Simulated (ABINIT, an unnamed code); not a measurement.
# GaN (F-43m): one GW calculation in two programs, part 2 of 2

Wanted: a cross-check of GW on GaN (F-43m) between programs and kinds of potentials.

ABINIT 10.8.3.22 (patched build) and the unnamed code; LDA and many-body steps on it, plane waves. Known limits of the many-body steps: not at the basis limit; exchange with frozen shells missing; no spin-orbit coupling; coarse k mesh.

So far. Step 3 (Screening, 4×4×4 mesh, 36 bands, screening to 141.5 eV): Local fields lower ε∞ by 6 %. On a Γ-centred mesh this coarse the value itself is usually too large, while a short band sum pulls it down. Step 4 (ABINIT, norm-conserving, Godby-Needs plasmon pole): The gap on the mesh goes from 1.77 eV to 2.25 eV, a correction of +0.48 eV.

## 6. ABINIT, norm-conserving, contour deformation

This step: G0W0 on LDA, plane waves, norm-conserving pseudopotentials.

File run.abi:

```
acell 3*1.0 Angstrom
rprim 
  0.000000000000 2.253500607500 2.253500607500
  2.253500607500 0.000000000000 2.253500607500
  2.253500607500 2.253500607500 0.000000000000
ntypat 2
znucl 31 7
natom 2
typat 1 2
xred 
  0.000000000000 0.000000000000 0.000000000000
  0.750000000000 0.750000000000 0.750000000000
pp_dirpath "pseudos"
pseudos "Ga.upf, N.upf"
ecut 36
ngkpt 4 4 4
nshiftk 1
shiftk 0 0 0
kptopt 1
chksymbreak 0
istwfk *1
occopt 1
irdwfk 1
optdriver 4
nband 36
gwcalctyp 2
ecutsigx 36
symsigma 1
nkptgw 1
kptgw 
  0.0000000000 0.0000000000 0.0000000000
bdgw 
  7 13
ecuteps 5.2
irdscr 1
indata_prefix "in"
outdata_prefix "out"
tmpdata_prefix "tmp"
```

The run is started by

```sh
$ abinit run.abi > log
```

Numbers of over 12 decimals in the logs are rounded to 6 here.

Output:

```text
.Version 10.8.3.22 of ABINIT. v10.8.2 released Aug 2026.

 Symmetries : space group F-4 3 m (#216); Bravais cF (face-center cubic)
[... echo of the input left out ...]
== DATASET  1 ==================================================================
-   mpi_nproc: 1, omp_nthreads: -1 (-1 if OMP is not activated)

--- !DatasetInfo
iteration_state: {dtset: 1, }
dimensions: {natom: 2, nkpt: 8, mband: 36, nsppol: 1, nspinor: 1, nspden: 1, mpw: 1639, }
cutoff_energies: {ecut:  36.0, pawecutdg:  -1.0, }
electrons: {nelect:   1.80000000E+01, charge:   0.00000000E+00, occopt:   1.00000000E+00, tsmear:   1.00000000E-02, }

 SIGMA: Calculation of the GW corrections

 Based on a program developped by R.W. Godby, V. Olevano, G. Onida, and L. Reining.
 Incorporated in ABINIT by V. Olevano, G.-M. Rignanese, and M. Torrent.
.Using double precision arithmetic ; gwpc =  8

[... cell and pseudopotentials left out ...]
--------------------------------------------------------------------------------

 ==== K-mesh for the wavefunctions ====
 Number of points in the irreducible wedge :     8
[... list of points left out ...]
 Together with 24 symmetry operations and time-reversal symmetry
 yields    64 points in the full Brillouin Zone.

 ==== Q-mesh for screening function ====
 Number of points in the irreducible wedge :     8
[... list of points left out ...]
 Together with 24 symmetry operations and time-reversal symmetry
 yields    64 points in the full Brillouin Zone.

 vcoul_init : cutoff-mode = AUXILIARY_FUNCTION
 q-points for optical limit:   1
     1)      0.000010    0.000020    0.000030
 setmesh: FFT mesh size selected  =    36x   36x   36
          total number of points  =        46656

 Number of electrons calculated from density =   18.0000; Expected =   18.0000
[...]
number of symmetry operations                      24
 number of k-points in BZ                           64
 number of q-points in BZ                           64
 number of frequencies for dSigma/dE                 9
 frequency step for dSigma/dE [eV]                0.25
 number of omega for Sigma on real axis              0
 max omega for Sigma on real axis  [eV]           0.00
 zcut for avoiding poles [eV]                     0.10

 EPSILON^-1 parameters (SCR file):
 dimension of the eps^-1 matrix on file             89
 dimension of the eps^-1 matrix used                89
 number of plane-waves for wavefunctions          1639
 number of bands                                    36
 number of q-points in IBZ                           8
 number of frequencies                              24
 number of real frequencies                         16
 number of imag frequencies                          8

 matrix elements of self-energy operator (all in [eV])

 Perturbative Calculation

--- !SelfEnergy_ee
iteration_state: {dtset: 1, }
kpoint     : [   0.000,    0.000,    0.000, ]
spin       : 1
KS_gap     :    1.770
QP_gap     :    2.285
Delta_QP_KS:    0.515
data: !SigmaeeData |
     Band     E0 <VxcDFT>   SigX SigC(E0)      Z dSigC/dE  Sig(E)    E-E0       E
        7   4.956 -18.201 -21.323   3.490   0.798  -0.253 -17.907   0.294   5.250
        7   0.000   0.000   0.000   0.000   0.000   0.000   0.000   0.000   0.000
        8   4.956 -18.201 -21.323   3.490   0.798  -0.253 -17.907   0.294   5.250
[...]
13  15.112 -12.737  -7.225  -4.478   0.829  -0.206 -11.880   0.857  15.969
       13   0.000   0.000   0.000  -0.015   0.000   0.000  -0.012  -0.012  -0.012

== END DATASET(S) ==============================================================
================================================================================

 -outvars: echo values of variables after computation  --------
           etotal      0.0000000000E+00
            nband          36
             nkpt           8
          spgroup         216
 [... the other variables as echoed above ...]

 Calculation completed.
```

This step gave:

- G0W0 gap on the points computed: 2.284 eV
- starting gap on the mesh: 1.770 eV
- k of the valence top: 0, 0, 0
- k of the conduction bottom: 0, 0, 0
- Z at the valence top: 0.798
- Z at the conduction bottom: 0.827
- least direct G0W0 gap on the computed points: 2.284 eV

Against G0W0 in ABINIT (4×4×4 mesh, 36 bands, screening to 141.5 eV, Godby-Needs plasmon pole), the gap moves by +0.038 eV.

## 7. The unnamed code, norm-conserving, Godby-Needs plasmon pole

This step: unnamed code; G0W0 on LDA, plane waves, norm-conserving pseudopotentials.

G0W0 replaces the xc potential by the self-energy, built once from these orbitals. Only a window of levels is corrected, while the sums run over the empty bands that the input names.

File input.yaml:

```yaml
crystal:
  lattice:
    - [0.0, 2.2535006075, 2.2535006075]
    - [2.2535006075, 0.0, 2.2535006075]
    - [2.2535006075, 2.2535006075, 0.0]
  atoms:
    - { symbol: Ga, position: [0.0, 0.0, 0.0] }
    - { symbol: "N", position: [0.75, 0.75, 0.75] }
kpoints:
  mp_grid: { grid: [4, 4, 4] }
hamiltonian:
  xc: lda
  pseudopotentials: { kind: nc, accuracy: standard }
scf:
  occupations: { method: fixed }
gw:
  n_empty_bands: 27
  ecut_chi: 141.5
  qp_bands: [v2, c2]
  qp_kpoints: [[0.0, 0.0, 0.0]]
  screening: { model: godby_needs }
  pair_densities: pseudo
  plasmon_pole_fit_frequency: 32.93
basis:
  ecutwfc: 979.61
```

The run is started by

```sh
$ dft run input.yaml --threads 1 --pin off --max-ram 1382MiB --backend cpu --events-out ev --progress --plain --runs-dir out
```

Output:

```text
Warning: basis.ecutwfc = 979.61 eV is below the records' recommended 1142.878222 eV, and the density's cutoff is lower with it unless basis.ecutrho_ratio is high enough to keep the records' density cutoff: compare with a run at a higher cutoff
Engine: dft, aarch64-unknown-linux-gnu
Pseudopotentials: kind: nc
Pseudopotential: Ga, nc, valence charge 13, recommended cutoff 1088.45545 eV (normal), Ga.nc.paw (PseudoDojo's, or run here from an input of PseudoDojo's; its table is named by hamiltonian.pseudopotentials.accuracy)
Pseudopotential: N, nc, valence charge 5, recommended cutoff 1142.878222 eV (normal), N.nc.paw (PseudoDojo's, or run here from an input of PseudoDojo's; its table is named by hamiltonian.pseudopotentials.accuracy)
Functional definition: SPW92
  exchange = slater_x
  correlation = pw_c
Crystal: 2 atoms, lattice volume = 22.888 Å³
Basis set: ecut = 979.61 eV, 1639 PW (Γ)
Bands: 13, of which v1, the nominal top of the filled ones, is band 9 counted from 1 (8 counted from 0)
Symmetry: 24 space group operations
Space group: F-43m (ITA 216), of the structure as read, at distance tolerance 2.8e-5 Å
k-points: 8 of 64 (time reversal used)
Non-local potential: Ga, projectors of the file, l = 0: 2, l = 1: 2, l = 2: 2
Non-local potential: N, projectors of the file, l = 0: 2, l = 1: 2
Initial density: superposition of atomic densities (chi_scale 0.1, normalization cell, long waves kept (reshape's long-wave potential 0.00 eV rms))
Initial wavefunctions: pseudopotential atomic-orbital guess
Functional: x = slater, c = lda
SCF iter   1: F=—  HF=-2361.748046 eV  |F-HF|=—  |Δ(HF+E_count)|=         —  Δρ=8.81e-2  dr2=1.99e0  ethr=3.10e-3  ⟨swp⟩=5.4  Hψ=520  notcnv=0  defer=14
preconditioner: auto → none  [insulator: Δε(μ)=2.569 eV  Ē_g=19.032 eV  n_scr=8 (ndim 8)  ℏωp=32.9 eV  f_vac=0.000  ε∞_Penn≈4.0]
SCF iter   2: F=—  HF=-2361.271627 eV  |F-HF|=—  |Δ(HF+E_count)|=   4.76e-1  Δρ=5.25e-2  dr2=3.93e-1  ethr=3.10e-3  ⟨swp⟩=2.4  Hψ=231  notcnv=0  defer=14
SCF iter   3: F=—  HF=-2361.166513 eV  |F-HF|=—  |Δ(HF+E_count)|=   1.05e-1  Δρ=1.56e-2  dr2=3.09e-2  ethr=2.19e-3  ⟨swp⟩=2.2  Hψ=154  notcnv=0  defer=13
SCF iter   4: F=—  HF=-2361.158363 eV  |F-HF|=—  |Δ(HF+E_count)|=   8.15e-3  Δρ=2.91e-3  dr2=7.76e-4  ethr=1.72e-4  ⟨swp⟩=2.0  Hψ=149  notcnv=0  defer=14
SCF iter   5: F=—  HF=-2361.158198 eV  |F-HF|=—  |Δ(HF+E_count)|=   1.65e-4  Δρ=2.87e-4  dr2=5.33e-6  ethr=4.31e-6  ⟨swp⟩=2.0  Hψ=176  notcnv=0  defer=14
SCF iter   6: F=—  HF=-2361.158199 eV  |F-HF|=—  |Δ(HF+E_count)|=   4.41e-7  Δρ=9.91e-5  dr2=8.94e-7  ethr=2.96e-8  ⟨swp⟩=2.0  Hψ=173  notcnv=0  defer=2
SCF iter   7: F=-2361.158198 eV  HF=-2361.158198 eV  |F-HF|=4.87e-8  |Δ(HF+E_count)|=   2.19e-7  Δρ=2.98e-5  dr2=7.76e-8  ethr=5.56e-10  ⟨swp⟩=3.6  Hψ=432  notcnv=0
SCF 1 converged in 7 iterations: F = -2361.158198 eV  dr2 = 7.76e-8
NSCF: frozen V_eff on 8 k-points
G₀W₀ screening: q 1/8
[... further progress lines ...]
NSCF: frozen V_eff on 1 k-points
SCF converged after 7 iterations
Free energy (F): -2361.158198 eV
Harris-Foulkes:  -2361.158198 eV  (|F-HF|=4.87e-8)
Internal energy: -2361.158198 eV  (E = F + TS)
E sigma→0 (E₀):  -2361.158198 eV
Fermi energy:    10.268764 eV
--- Per-component energies (eV) ---
  E_band       = 3.656813
  E_kinetic    = 1903.702530
  E_local      = -1555.677194  (includes V_loc(G=0)·N_el)
  E_nonlocal   = -1070.585206
  E_hartree    = 592.739291
  E_xc         = -643.902666
  E_vxc        = -459.260744  (∫ρ·V_xc dr)
  E_ewald      = -1587.434954
  E_smearing   = -0.000000  (= −TS)
  E_closure    = -0.000000  (closes the sum)
  Σ components = -2361.158198   (vs F -2361.158198, Δ=0.00e0)
--- Band table (eV; the first three rows and the last of 8) ---
  k-point 0: bands = [... 5 lower, -3.1128, 10.2688, 10.2688, 10.2688, 12.0146, 20.3804, 20.3804, 20.3804]
  k-point 1: bands = [... 5 lower, -3.0037, 6.3907, 9.7409, 9.7409, 14.2832, 18.8771, 20.8469, 20.8469]
  k-point 2: bands = [... 5 lower, -1.6585, 3.1325, 9.2883, 9.2883, 14.7982, 18.8648, 20.4675, 20.4675]
  k-point 7: bands = [... 5 lower, -0.8706, 4.4698, 6.5176, 6.5722, 16.3827, 18.4879, 20.4120, 21.1836]
--- G₀W₀: ω_p = 32.9300 eV, 64 q-points, 27 empty bands' worth ---
  eigenvalues of the whole cell's RPA ε∞ on this k-mesh (on a slab, of 1 + 4πα/V) = 9.5318, 9.5318, 9.5318; static W/v taken at q = 0 is 0.104912
  GN-PPA: 150110/490653 pairs with Re ω̃² < 0 across q-mesh
  bands read: the sum over 36 bands ends inside a degenerate multiplet in 1 slot, whose members it reads at an even weight; the widest, k=1: bands 36 to 37 (counted from 1) at 1/2 each
    ik  band        ε_KS         Σx   Σc(E_QP)       V_xc       Z   E_QP_lin       E_QP  E_QP is
     0     8     10.2688   -21.4421     3.5037   -18.1801  0.7881    10.5101    10.5104  root
     0     9     10.2688   -21.4421     3.5037   -18.1801  0.7881    10.5101    10.5104  root
     0    10     12.0146    -9.7588    -3.7811   -14.2687  0.8112    12.7457    12.7434  root
     0    11     20.3804    -7.2374    -4.7025   -12.7432  0.8275    21.1865    21.1837  root
```

It took 3.8 s on 1 thread; peak memory 0.25 GiB.

Numbers from this step:

- G0W0 gap on the points computed: 2.233 eV
- starting gap on the mesh: 1.746 eV
- Z at the valence top: 0.7881
- Z at the conduction bottom: 0.8112
- k of the valence top: 0, 0, 0
- k of the conduction bottom: 0, 0, 0
- gap by the linearised equation: 2.236 eV

Against G0W0 in ABINIT (4×4×4 mesh, 36 bands, screening to 141.5 eV, Godby-Needs plasmon pole), the gap moves by −0.013 eV.

## 8. The unnamed code, PAW, contour deformation

This step: G0W0 on LDA, plane waves, PAW.

input.yaml, the sections that differ from step 7:

```yaml
hamiltonian:
  xc: lda
gw:
  n_empty_bands: 27
  ecut_chi: 141.5
  qp_bands: [v2, c2]
  qp_kpoints: [[0.0, 0.0, 0.0]]
  screening: { model: contour_deformation }
# crystal, kpoints, scf: as in step 7
# basis: removed
```

Output:

```text
[...]
Crystal: 2 atoms, lattice volume = 22.888 Å³
Basis set: ecut = 420 eV, 459 PW (Γ)
Bands: 13, of which v1, the nominal top of the filled ones, is band 9 counted from 1 (8 counted from 0)
Symmetry: 24 space group operations
[...]
k-points: 8 of 64 (time reversal used)
[...]
SCF iter   1: F=—  HF=-4082.008436 eV  |F-HF|=—  |Δ(HF+E_count)|=         —  Δρ=1.05e-2  dr2=2.21e-2  ethr=1.77e-3  ⟨swp⟩=4.2  Hψ=486  notcnv=0  defer=14
[...]
SCF iter   6: F=-4082.001677 eV  HF=-4082.001677 eV  |F-HF|=1.84e-9  |Δ(HF+E_count)|=   1.20e-8  Δρ=6.08e-6  dr2=3.95e-9  ethr=5.56e-10  ⟨swp⟩=3.8  Hψ=363  notcnv=0
SCF 1 converged in 6 iterations: F = -4082.001677 eV  dr2 = 3.95e-9
[...]
NSCF: frozen V_eff on 8 k-points
G₀W₀ screening: q 1/8
[... further progress lines ...]
[...]
SCF converged after 6 iterations
Free energy (F): -4082.001677 eV
[...]
Internal energy: -4082.001677 eV  (E = F + TS)
E sigma→0 (E₀):  -4082.001677 eV
Fermi energy:    9.327875 eV
[...]
--- Band table (eV; the first three rows and the last of 8) ---
  k-point 0: bands = [... 5 lower, -3.9946, 9.3279, 9.3279, 9.3279, 11.0353, 19.4007, 19.4007, 19.4007]
  k-point 1: bands = [... 5 lower, -3.9033, 5.4407, 8.7978, 8.7978, 13.3122, 17.9094, 19.8684, 19.8684]
  k-point 2: bands = [... 5 lower, -2.5778, 2.1809, 8.3451, 8.3451, 13.8267, 17.9060, 19.4875, 19.4875]
  k-point 7: bands = [... 5 lower, -1.7975, 3.5214, 5.5709, 5.6198, 15.4195, 17.5355, 19.4357, 20.2133]
--- G₀W₀: contour deformation, 6 samples at zero and on the imaginary axis and 2 off it, 64 q-points, 27 empty bands' worth ---
[...]
`?` marks the rows in doubt; gw_qp.tsv's column doubts and the gw_qp event give each row's grounds
[...]
0     8      9.3279   -24.0148     3.6009   -20.4280  0.7484     9.3420     9.3420  root
     0     9      9.3279   -24.0148     3.6009   -20.4280  0.7484     9.3420     9.3420  root
     0    10     11.0353   -11.2472    -3.8480   -16.0856  0.7766    12.0630    12.0256  root
     0    11     19.4007    -7.8850    -5.2920   -14.4835  0.7773    20.8118    20.7072  root ?
```

Wall time 2.2 s (1 thread); peak memory 0.26 GiB.

This step gave:

* G0W0 gap on the points computed: 2.684 eV
* starting gap on the mesh: 1.707 eV
* Z at the valence top: 0.7484
* Z at the conduction bottom: 0.7766
* k of the valence top: 0, 0, 0
* k of the conduction bottom: 0, 0, 0
* gap by the linearised equation: 2.721 eV

Against G0W0 in ABINIT (4×4×4 mesh, 36 bands, screening to 141.5 eV, contour deformation), the gap moves by +0.400 eV.

## 9. The unnamed code, norm-conserving, contour deformation

This step: G0W0 on LDA, plane waves, norm-conserving pseudopotentials.

input.yaml: that of step 8 with these lines changed.

```diff
@@ -12,2 +12,3 @@
   xc: lda
+  pseudopotentials: { kind: nc, accuracy: standard }
 scf:
@@ -20 +21,4 @@
   screening: { model: contour_deformation }
+  pair_densities: pseudo
+basis:
+  ecutwfc: 979.61
```

Output:

```text
[...]
Crystal: 2 atoms, lattice volume = 22.888 Å³
Basis set: ecut = 979.61 eV, 1639 PW (Γ)
Bands: 13, of which v1, the nominal top of the filled ones, is band 9 counted from 1 (8 counted from 0)
Symmetry: 24 space group operations
[...]
k-points: 8 of 64 (time reversal used)
[...]
k-point 7: bands = [... 5 lower, -0.8706, 4.4698, 6.5176, 6.5722, 16.3827, 18.4879, 20.4120, 21.1836]
[...]
0     8     10.2688   -21.4421     3.4738   -18.1801  0.7523    10.4796    10.4805  root
     0     9     10.2688   -21.4421     3.4738   -18.1801  0.7523    10.4796    10.4805  root
     0    10     12.0146    -9.7588    -3.8161   -14.2687  0.7768    12.7221    12.7085  root
     0    11     20.3804    -7.2374    -4.7707   -12.7432  0.7789    21.1339    21.1155  root
[key lines of the parts left out:]
SCF converged after 7 iterations
Free energy (F): -2361.158198 eV
Fermi energy:    10.268764 eV
```

Elapsed: 4.1 s, on 1 thread; peak memory 0.24 GiB.

Numbers from this step:

- G0W0 gap on the points computed: 2.228 eV
- starting gap on the mesh: 1.746 eV
- k of the valence top: 0, 0, 0
- k of the conduction bottom: 0, 0, 0
- gap by the linearised equation: 2.243 eV

Against G0W0 in ABINIT (4×4×4 mesh, 36 bands, screening to 141.5 eV, contour deformation), the gap moves by −0.056 eV.

## 10. The runs together

Times are wall times on the hardware named with each run, good to a factor of about two.

| run | mesh | bands | screening cutoff (eV) | DFT gap (eV) | gap on the mesh (eV) | direct (eV) | ε∞ used | time |
| --- | --- | --- | --- | --- | --- | --- | --- | --- |
| ABINIT, norm-conserving, Godby-Needs plasmon pole | 4×4×4 | 36 | 141.5 | 1.770 | 2.246 | 2.246 | 9.33 | - |
| ABINIT, norm-conserving, contour deformation | 4×4×4 | 36 | 141.5 | 1.770 | 2.284 | 2.284 | 9.42 | - |
| unnamed code, norm-conserving, Godby-Needs plasmon pole | 4×4×4 | 36 | 141.5 | 1.746 | 2.233 | - | 9.53 | 3.8 s |
| unnamed code, PAW, contour deformation | 4×4×4 | 36 | 141.5 | 1.707 | 2.684 | - | 9.77 | 2.2 s |
| unnamed code, norm-conserving, contour deformation | 4×4×4 | 36 | 141.5 | 1.746 | 2.228 | - | 9.53 | 4.1 s |

## 11. Outcome

* ABINIT, norm-conserving, Godby-Needs plasmon pole: 2.246 eV
* ABINIT, norm-conserving, contour deformation: 2.284 eV
* the unnamed code, norm-conserving, Godby-Needs plasmon pole: 2.233 eV
* the unnamed code, PAW, contour deformation: 2.684 eV
* the unnamed code, norm-conserving, contour deformation: 2.228 eV
* known limits: not at the basis limit; exchange with frozen shells missing; no spin-orbit coupling; coarse k mesh

unnamed code, norm-conserving, Godby-Needs plasmon pole lies −0.013 eV from ABINIT, norm-conserving, Godby-Needs plasmon pole; the starts differ by −0.024 eV and the shifts by +0.011 eV. The unnamed code, PAW, contour deformation lies +0.400 eV from ABINIT, norm-conserving, contour deformation; the starts differ by −0.062 eV and the shifts by +0.462 eV. The unnamed code solves the quasiparticle equation for its root while ABINIT linearises it; linearised, the unnamed code gives 2.721 eV, +0.437 eV from ABINIT. The unnamed code, norm-conserving, contour deformation lies −0.056 eV from ABINIT, norm-conserving, contour deformation; the starts differ by −0.024 eV and the shifts by −0.032 eV. The unnamed code solves the quasiparticle equation for its root while ABINIT linearises it; linearised, the unnamed code gives 2.242 eV, −0.042 eV from ABINIT. Rows with PAW differ in potentials and in the treatment of core-valence exchange; only pairs with norm-conserving files and the same frequency model test the programs themselves. The unnamed code builds its density on the GW mesh itself and its time holds the whole chain; ABINIT read a density from a denser mesh. Bands and cutoff are finite, so the gap is not at the basis limit. The miss can reach some tenths of an eV and take either sign; the mesh is an error of its own. In the G0W0 runs levels were corrected at 1 k point alone, so a gap called «on the mesh» is the least over those, and an edge elsewhere would be missed. The 4×4×4 mesh is coarse for this cell (its supercell is 13 Å along the shortest edge). The RPA ε∞ on it, from the LDA start, is 9.53; such meshes misread the long-range screening, most where the gap is narrow. The norm-conserving file of at least one element keeps a d shell over frozen s and p shells of the same row. Exchange with those shells is missing from the self-energy, an error of 0.3 to 0.9 eV in cases checked, whose sign depends on which edge lies on those atoms. The many-body steps are scalar-relativistic: spin-orbit coupling is not in them.

[Paths, hosts, dates, memory and timing lines, banners, echoed tables and standing remarks are left out of the program output.]

[Logs are printed without paths, hosts, clocks, repeated set-up lines and the standing remarks that a program may print on its own settings, such as how far it seeks lower states.]

[Runs of the session that timed out or met a known fault of the program may be left out.]

[Hosts, paths, dates, database ids (printed as entryN), source tags and the programs' standing remarks are cut or masked in the printed files.]

[G0W0 gaps are taken among the corrected bands and points alone; a level outside them can change the order at an edge.]

[Where the unnamed code stands beside ABINIT at settings called matched, ABINIT's density can come from a denser mesh and the files from another edition; pairs whose starting gaps differed by over 0.03 eV were left out, so agreement reads better than it is.]
